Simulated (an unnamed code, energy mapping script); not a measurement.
# Spin model of EuGe3Ir from collinear orders, part 2 of 3

Aim: the exchange couplings of EuGe3Ir from the energies of a few collinear orders, and the ordering temperature that they give.

PBEsol with U = 6 eV on Eu f, ortho-atomic projectors; plane waves, U on orthogonalised atomic orbitals unless named otherwise, collinear spin, no spin–orbit coupling.

So far. Step 4 (Parallel start in cell B (10 atoms)): The run ends ferromagnetic. For each magnetic atom its energy differs from the parallel run of the first cell by 0.91 meV, an error that one common reference would have brought in. Step 5 (Order 4: compensated +−, cell B of 10 atoms): The run ends antiferromagnetic, 2.75 meV a magnetic atom below the parallel order of its cell (energies taken at zero occupation width, not the printed F).

**6. Order 5: parallel, cell C of 10 atoms**

The parallel order again, as the reference for this cell.

This run holds the same structure in another cell (b 4.472 → 5.973 Å, c 10.135 → 8.700 Å, α 90.0 → 72.4°, β 90.0 → 75.1°, γ 90.0 → 68.0°).

input.yaml reads:

```yaml
crystal:
  lattice:
    - [4.472308, 0.0, 0.0]
    - [2.236154, -2.236154, -5.067373]
    - [2.236154, 6.708462, -5.067373]
  atoms:
    - { symbol: Eu, position: [0.000351, 0.9994735, 0.9998245], spin: 7.0 }
    - { symbol: Eu, position: [0.000351, 0.4994735, 0.4998245], spin: 7.0 }
    - { symbol: Ge, position: [0.745076, 0.632386, 0.877462] }
    - { symbol: Ge, position: [0.745076, 0.132386, 0.377462] }
    - { symbol: Ge, position: [0.245076, 0.382386, 0.127462] }
    - { symbol: Ge, position: [0.245076, 0.882386, 0.627462] }
    - { symbol: Ge, position: [0.584381, 0.1234285, 0.7078095] }
    - { symbol: Ge, position: [0.584381, 0.6234285, 0.2078095] }
    - { symbol: Ir, position: [0.347716, 0.478426, 0.826142] }
    - { symbol: Ir, position: [0.347716, 0.978426, 0.326142] }
magnetization:
  spin_polarized: true
kpoints:
  mp_grid: { grid: [11, 11, 11] }
hamiltonian:
  xc: pbesol
  hubbard:
    sites:
      - { species: Eu, l: f, u_eff: 6.0 }
      - { site: 0, l: f, u_eff: 6.0, starting_ns: [{ spin: up, occupation_matrix: eu1_major }, { spin: down, occupation_matrix: eu1_minor }] }
      - { site: 1, l: f, u_eff: 6.0, starting_ns: [{ spin: up, occupation_matrix: eu1_major }, { spin: down, occupation_matrix: eu1_minor }] }
    projectors: ortho-atomic
    occupation_matrices:
      eu1_major:
        matrix:
          - [0.986, 0.0, 0.0, 0.0, 0.0, 0.0, 0.0]
          - [0.0, 0.992, 0.0, 0.0, 0.0, -0.003, 0.0]
          - [0.0, 0.0, 0.992, 0.0, 0.0, 0.0, 0.003]
          - [0.0, 0.0, 0.0, 0.992, 0.0, 0.0, 0.0]
          - [0.0, 0.0, 0.0, 0.0, 0.985, 0.0, 0.0]
          - [0.0, -0.003, 0.0, 0.0, 0.0, 0.991, 0.0]
          - [0.0, 0.0, 0.003, 0.0, 0.0, 0.0, 0.991]
      eu1_minor:
        matrix:
          - [0.002, 0.0, 0.0, 0.0, 0.0, 0.0, 0.0]
          - [0.0, 0.001, 0.0, 0.0, 0.0, 0.0, 0.0]
          - [0.0, 0.0, 0.001, 0.0, 0.0, 0.0, 0.0]
          - [0.0, 0.0, 0.0, 0.002, 0.0, 0.0, 0.0]
          - [0.0, 0.0, 0.0, 0.0, 0.002, 0.0, 0.0]
          - [0.0, 0.0, 0.0, 0.0, 0.0, 0.001, 0.0]
          - [0.0, 0.0, 0.0, 0.0, 0.0, 0.0, 0.001]
scf:
  occupations: { method: fermi_dirac, width: 0.1 }
output:
  eigenvalues: true
```

Started as:

```console
dft run input.yaml --threads 8 --pin off --max-ram 61440MiB --backend cuda --events-out ev --progress --plain --runs-dir out --max-vram 78GiB
```

Numbers of over 12 decimals in the logs are rounded to 6 here.

The program printed:

```text
[...]
Crystal: 10 atoms, lattice volume = 202.711 Å³
Basis set: ecut = 420 eV, 3953 PW (Γ)
Bands: 100, of which v1, the nominal top of the filled ones, is band 76 counted from 1 (75 counted from 0)
Symmetry: 4 space group operations
[...]
k-points: 366 of 1331 (time reversal used)
[...]
Starting moments: Σ|m| = 14 μB on 2 of 10 sites
[...]
SCF 1 converged in 17 iterations: F = -66453.427791 eV  dr2 = 1.74e-8
[...]
SCF converged after 17 iterations
[...]
--- Specified on-site occupations, and those of the state reported ---
  electrons in the specified blocks: 13.8780 specified, 13.8795 found
[...]
--- Band table (eV; the first three rows and the last of 732) ---
[...]
Occupation matrices written to <dir>
```

Elapsed: 26 s, on 1 × NVIDIA GB200 with 8 threads of Arm Neoverse V2, shared host; peak memory 4 GiB.

The run ends ferromagnetic. For each magnetic atom its energy differs from the parallel run of the first cell by -1.09 meV, an error that one common reference would have brought in.

**7. Run 6 (compensated +−; cell C, 10 atoms)**

This order reverses 2 of the 4 neighbours at 4.47 Å, 4 of the 8 neighbours at 5.97 Å and 4 of the 4 neighbours at 6.33 Å, counted for an average magnetic atom.

Changes to input.yaml since step 6:

```diff
@@ -7,3 +7,3 @@
     - { symbol: Eu, position: [0.000351, 0.9994735, 0.9998245], spin: 7.0 }
-    - { symbol: Eu, position: [0.000351, 0.4994735, 0.4998245], spin: 7.0 }
+    - { symbol: Eu, position: [0.000351, 0.4994735, 0.4998245], spin: -7.0 }
     - { symbol: Ge, position: [0.745076, 0.632386, 0.877462] }
@@ -26,3 +26,3 @@
       - { site: 0, l: f, u_eff: 6.0, starting_ns: [{ spin: up, occupation_matrix: eu1_major }, { spin: down, occupation_matrix: eu1_minor }] }
-      - { site: 1, l: f, u_eff: 6.0, starting_ns: [{ spin: up, occupation_matrix: eu1_major }, { spin: down, occupation_matrix: eu1_minor }] }
+      - { site: 1, l: f, u_eff: 6.0, starting_ns: [{ spin: up, occupation_matrix: eu1_minor }, { spin: down, occupation_matrix: eu1_major }] }
     projectors: ortho-atomic
```

The program printed:

```text
[...]
Crystal: 10 atoms, lattice volume = 202.711 Å³
Basis set: ecut = 420 eV, 3953 PW (Γ)
Bands: 100, of which v1, the nominal top of the filled ones, is band 76 counted from 1 (75 counted from 0)
Symmetry: 2 space group operations
[...]
k-points: 366 of 1331 (time reversal used)
[...]
Starting moments: Σ|m| = 14 μB on 2 of 10 sites
[...]
SCF 1 converged in 15 iterations: F = -66453.433351 eV  dr2 = 8.87e-9
[...]
SCF converged after 15 iterations
[...]
--- Specified on-site occupations, and those of the state reported ---
  electrons in the specified blocks: 13.8780 specified, 13.8782 found
[...]
--- Band table (eV; the first three rows and the last of 732) ---
[...]
Occupation matrices written to <dir>
```

The job ended after 23 s (1 × NVIDIA GB200 with 8 threads; peak memory 3.9 GiB).

The run ends antiferromagnetic, 2.78 meV a magnetic atom below the parallel order of its cell (energies taken at zero occupation width, not the printed F).

**8. Run 7 (parallel; cell D, 15 atoms)**

The parallel order again, as the reference for this cell.

input.yaml reads:

```yaml
crystal:
  lattice:
    - [2.236154, -2.236154, -5.067373]
    - [2.236154, -2.236154, 5.067373]
    - [-8.944616, -4.472308, 0.0]
  atoms:
    - { symbol: Eu, position: [0.332982333, 0.333684333, 0.666666667], spin: 7.0 }
    - { symbol: Eu, position: [0.666315667, 0.667017667, 0.333333333], spin: 7.0 }
    - { symbol: Eu, position: [0.999649, 0.000351, 0.0], spin: 7.0 }
    - { symbol: Ge, position: [0.254924, 0.745076, 0.5] }
    - { symbol: Ge, position: [0.588257333, 0.078409333, 0.166666667] }
    - { symbol: Ge, position: [0.921590667, 0.411742667, 0.833333333] }
    - { symbol: Ge, position: [0.754924, 0.245076, 0.5] }
    - { symbol: Ge, position: [0.088257333, 0.578409333, 0.166666667] }
    - { symbol: Ge, position: [0.421590667, 0.911742667, 0.833333333] }
    - { symbol: Ge, position: [0.748952333, 0.917714333, 0.666666667] }
    - { symbol: Ge, position: [0.082285667, 0.251047667, 0.333333333] }
    - { symbol: Ge, position: [0.415619, 0.584381, 0.0] }
    - { symbol: Ir, position: [0.985617333, 0.681049333, 0.666666667] }
    - { symbol: Ir, position: [0.318950667, 0.014382667, 0.333333333] }
    - { symbol: Ir, position: [0.652284, 0.347716, 0.0] }
magnetization:
  spin_polarized: true
kpoints:
  mp_grid: { grid: [9, 9, 9] }
hamiltonian:
  xc: pbesol
  hubbard:
    sites:
      - { species: Eu, l: f, u_eff: 6.0 }
      - { site: 0, l: f, u_eff: 6.0, starting_ns: [{ spin: up, occupation_matrix: eu1_major }, { spin: down, occupation_matrix: eu1_minor }] }
      - { site: 1, l: f, u_eff: 6.0, starting_ns: [{ spin: up, occupation_matrix: eu1_major }, { spin: down, occupation_matrix: eu1_minor }] }
      - { site: 2, l: f, u_eff: 6.0, starting_ns: [{ spin: up, occupation_matrix: eu1_major }, { spin: down, occupation_matrix: eu1_minor }] }
    projectors: ortho-atomic
    occupation_matrices:
      eu1_major:
        matrix:
          - [0.986, 0.0, 0.0, 0.0, 0.0, 0.0, 0.0]
          - [0.0, 0.992, 0.0, 0.0, 0.0, -0.003, 0.0]
          - [0.0, 0.0, 0.992, 0.0, 0.0, 0.0, 0.003]
          - [0.0, 0.0, 0.0, 0.992, 0.0, 0.0, 0.0]
          - [0.0, 0.0, 0.0, 0.0, 0.985, 0.0, 0.0]
          - [0.0, -0.003, 0.0, 0.0, 0.0, 0.991, 0.0]
          - [0.0, 0.0, 0.003, 0.0, 0.0, 0.0, 0.991]
      eu1_minor:
        matrix:
          - [0.002, 0.0, 0.0, 0.0, 0.0, 0.0, 0.0]
          - [0.0, 0.001, 0.0, 0.0, 0.0, 0.0, 0.0]
          - [0.0, 0.0, 0.001, 0.0, 0.0, 0.0, 0.0]
          - [0.0, 0.0, 0.0, 0.002, 0.0, 0.0, 0.0]
          - [0.0, 0.0, 0.0, 0.0, 0.002, 0.0, 0.0]
          - [0.0, 0.0, 0.0, 0.0, 0.0, 0.001, 0.0]
          - [0.0, 0.0, 0.0, 0.0, 0.0, 0.0, 0.001]
scf:
  occupations: { method: fermi_dirac, width: 0.1 }
output:
  eigenvalues: true
```

The program printed:

```text
[...]
Crystal: 15 atoms, lattice volume = 304.066 Å³
Basis set: ecut = 420 eV, 5905 PW (Γ)
Bands: 150, of which v1, the nominal top of the filled ones, is band 114 counted from 1 (113 counted from 0)
Symmetry: 12 space group operations
[...]
k-points: 125 of 729 (time reversal used)
[...]
Starting moments: Σ|m| = 21 μB on 3 of 15 sites
[...]
SCF iter   7: F=—  HF=-99680.136545 eV  |F-HF|=—  |Δ(HF+E_count)|=    1.97e0  Δρ=1.67e-3 (↑1.67e-3 ↓1.26e-3)  dr2=1.96e-3  dr2_m=5.72e-3  M=20.930 μB ∫|m|=21.413 μB  β_m=0.78  ethr=6.90e-6  ⟨swp⟩=3.4  Hψ=86407  notcnv=0  defer=3977
[...]
SCF 1 converged in 14 iterations: F = -99680.141402 eV  dr2 = 9.66e-8
[...]
SCF converged after 14 iterations
[...]
Occupation matrices written to <dir>
```

Run time: 11 s. Hardware: 1 × NVIDIA GB200 with 8 threads; peak memory 3.2 GiB.

The run ends ferromagnetic. For each magnetic atom its energy differs from the parallel run of the first cell by -0.95 meV, an error that one common reference would have brought in.

**9. Run 8 (uncompensated ++−; cell D, 15 atoms)**

This order reverses 2.67 of the 4 neighbours at 4.47 Å, 2.67 of the 8 neighbours at 5.97 Å and 1.33 of the 4 neighbours at 6.33 Å, counted for an average magnetic atom.

Changes to input.yaml since step 8:

```diff
@@ -8,3 +8,3 @@
     - { symbol: Eu, position: [0.666315667, 0.667017667, 0.333333333], spin: 7.0 }
-    - { symbol: Eu, position: [0.999649, 0.000351, 0.0], spin: 7.0 }
+    - { symbol: Eu, position: [0.999649, 0.000351, 0.0], spin: -7.0 }
     - { symbol: Ge, position: [0.254924, 0.745076, 0.5] }
@@ -32,3 +32,3 @@
       - { site: 1, l: f, u_eff: 6.0, starting_ns: [{ spin: up, occupation_matrix: eu1_major }, { spin: down, occupation_matrix: eu1_minor }] }
-      - { site: 2, l: f, u_eff: 6.0, starting_ns: [{ spin: up, occupation_matrix: eu1_major }, { spin: down, occupation_matrix: eu1_minor }] }
+      - { site: 2, l: f, u_eff: 6.0, starting_ns: [{ spin: up, occupation_matrix: eu1_minor }, { spin: down, occupation_matrix: eu1_major }] }
     projectors: ortho-atomic
```

The program printed:

```text
[...]
Crystal: 15 atoms, lattice volume = 304.066 Å³
Basis set: ecut = 420 eV, 5905 PW (Γ)
Bands: 150, of which v1, the nominal top of the filled ones, is band 114 counted from 1 (113 counted from 0)
Symmetry: 4 space group operations
[...]
k-points: 125 of 729 (time reversal used)
[...]
Starting moments: Σ|m| = 21 μB on 3 of 15 sites
[...]
SCF iter   7: F=—  HF=-99680.143369 eV  |F-HF|=—  |Δ(HF+E_count)|=    1.97e0  Δρ=1.63e-3 (↑1.63e-3 ↓1.46e-3)  dr2=2.38e-3  dr2_m=6.17e-3  M=6.977 μB ∫|m|=21.410 μB  β_m=0.81  ethr=6.74e-6  ⟨swp⟩=3.2  Hψ=78743  notcnv=0  defer=5282
[...]
SCF 1 converged in 15 iterations: F = -99680.147607 eV  dr2 = 1.90e-8
[...]
SCF converged after 15 iterations
[...]
Occupation matrices written to <dir>
```

The job ended after 12 s (1 × NVIDIA GB200 with 8 threads; peak memory 3.3 GiB; 75 s of CPU time).

The run ends ferrimagnetic, 2.08 meV a magnetic atom below the parallel order of its cell (energies taken at zero occupation width, not the printed F).

**10. Order 9: parallel, cell E of 15 atoms**

The parallel order again, as the reference for this cell.

This run holds the same structure in another cell (a 5.973 → 4.472 Å, b 5.973 → 8.700 Å, c 10.000 → 8.700 Å, α 99.6 → 71.3°, β 99.6 → 75.1°, γ 116.1 → 75.1°).

input.yaml reads:

```yaml
crystal:
  lattice:
    - [0.0, -4.472308, 0.0]
    - [-6.708462, -2.236154, 5.067373]
    - [-6.708462, -2.236154, -5.067373]
  atoms:
    - { symbol: Eu, position: [0.333333333, 0.667017667, 0.666315667], spin: 7.0 }
    - { symbol: Eu, position: [0.666666667, 0.333684333, 0.332982333], spin: 7.0 }
    - { symbol: Eu, position: [0.0, 0.000351, 0.999649], spin: 7.0 }
    - { symbol: Ge, position: [0.5, 0.745076, 0.254924] }
    - { symbol: Ge, position: [0.833333333, 0.411742667, 0.921590667] }
    - { symbol: Ge, position: [0.166666667, 0.078409333, 0.588257333] }
    - { symbol: Ge, position: [0.833333333, 0.911742667, 0.421590667] }
    - { symbol: Ge, position: [0.166666667, 0.578409333, 0.088257333] }
    - { symbol: Ge, position: [0.5, 0.245076, 0.754924] }
    - { symbol: Ge, position: [0.333333333, 0.251047667, 0.082285667] }
    - { symbol: Ge, position: [0.666666667, 0.917714333, 0.748952333] }
    - { symbol: Ge, position: [0.0, 0.584381, 0.415619] }
    - { symbol: Ir, position: [0.333333333, 0.014382667, 0.318950667] }
    - { symbol: Ir, position: [0.666666667, 0.681049333, 0.985617333] }
    - { symbol: Ir, position: [0.0, 0.347716, 0.652284] }
magnetization:
  spin_polarized: true
kpoints:
  mp_grid: { grid: [10, 10, 10] }
hamiltonian:
  xc: pbesol
  hubbard:
    sites:
      - { species: Eu, l: f, u_eff: 6.0 }
      - { site: 0, l: f, u_eff: 6.0, starting_ns: [{ spin: up, occupation_matrix: eu1_major }, { spin: down, occupation_matrix: eu1_minor }] }
      - { site: 1, l: f, u_eff: 6.0, starting_ns: [{ spin: up, occupation_matrix: eu1_major }, { spin: down, occupation_matrix: eu1_minor }] }
      - { site: 2, l: f, u_eff: 6.0, starting_ns: [{ spin: up, occupation_matrix: eu1_major }, { spin: down, occupation_matrix: eu1_minor }] }
    projectors: ortho-atomic
    occupation_matrices:
      eu1_major:
        matrix:
          - [0.986, 0.0, 0.0, 0.0, 0.0, 0.0, 0.0]
          - [0.0, 0.992, 0.0, 0.0, 0.0, -0.003, 0.0]
          - [0.0, 0.0, 0.992, 0.0, 0.0, 0.0, 0.003]
          - [0.0, 0.0, 0.0, 0.992, 0.0, 0.0, 0.0]
          - [0.0, 0.0, 0.0, 0.0, 0.985, 0.0, 0.0]
          - [0.0, -0.003, 0.0, 0.0, 0.0, 0.991, 0.0]
          - [0.0, 0.0, 0.003, 0.0, 0.0, 0.0, 0.991]
      eu1_minor:
        matrix:
          - [0.002, 0.0, 0.0, 0.0, 0.0, 0.0, 0.0]
          - [0.0, 0.001, 0.0, 0.0, 0.0, 0.0, 0.0]
          - [0.0, 0.0, 0.001, 0.0, 0.0, 0.0, 0.0]
          - [0.0, 0.0, 0.0, 0.002, 0.0, 0.0, 0.0]
          - [0.0, 0.0, 0.0, 0.0, 0.002, 0.0, 0.0]
          - [0.0, 0.0, 0.0, 0.0, 0.0, 0.001, 0.0]
          - [0.0, 0.0, 0.0, 0.0, 0.0, 0.0, 0.001]
scf:
  occupations: { method: fermi_dirac, width: 0.1 }
output:
  eigenvalues: true
```

The program printed:

```text
[...]
Crystal: 15 atoms, lattice volume = 304.066 Å³
Basis set: ecut = 420 eV, 5969 PW (Γ)
Bands: 150, of which v1, the nominal top of the filled ones, is band 114 counted from 1 (113 counted from 0)
Symmetry: 12 space group operations
[...]
k-points: 171 of 1000 (time reversal used)
[...]
Starting moments: Σ|m| = 21 μB on 3 of 15 sites
[...]
SCF iter  14: F=—  HF=-99680.140510 eV  |F-HF|=—  |Δ(HF+E_count)|=   9.28e-3  Δρ=3.33e-4 (↑3.33e-4 ↓6.58e-5)  dr2=1.85e-4  dr2_m=1.09e-4  M=20.927 μB ∫|m|=21.420 μB  β_m=0.53  ethr=5.18e-10  ⟨swp⟩=4.0  Hψ=144250  notcnv=0  defer=5563
[...]
SCF 1 converged in 18 iterations: F = -99680.140443 eV  dr2 = 1.23e-8
[...]
SCF converged after 18 iterations
[...]
Occupation matrices written to <dir>
```

The job ended after 19 s (1 × NVIDIA GB200 with 8 threads; peak memory 4 GiB).

The run ends ferromagnetic. For each magnetic atom its energy differs from the parallel run of the first cell by -0.35 meV, an error that one common reference would have brought in.

(Part 2 of 3 ends here.)

[Logs and program files are shortened in this print: banners, set-up blocks, solver, clock and traceback lines can be left out without a mark of their own.]

[Logs are printed without paths, hosts, clocks, repeated set-up lines and the standing remarks that a program may print on its own settings, such as how far it seeks lower states.]

[Hosts, paths, dates, database ids (printed as entryN), source tags and the programs' standing remarks are cut or masked in the printed files.]

[Where a cell is said to come from a database of computed structures, the database is the Materials Project.]
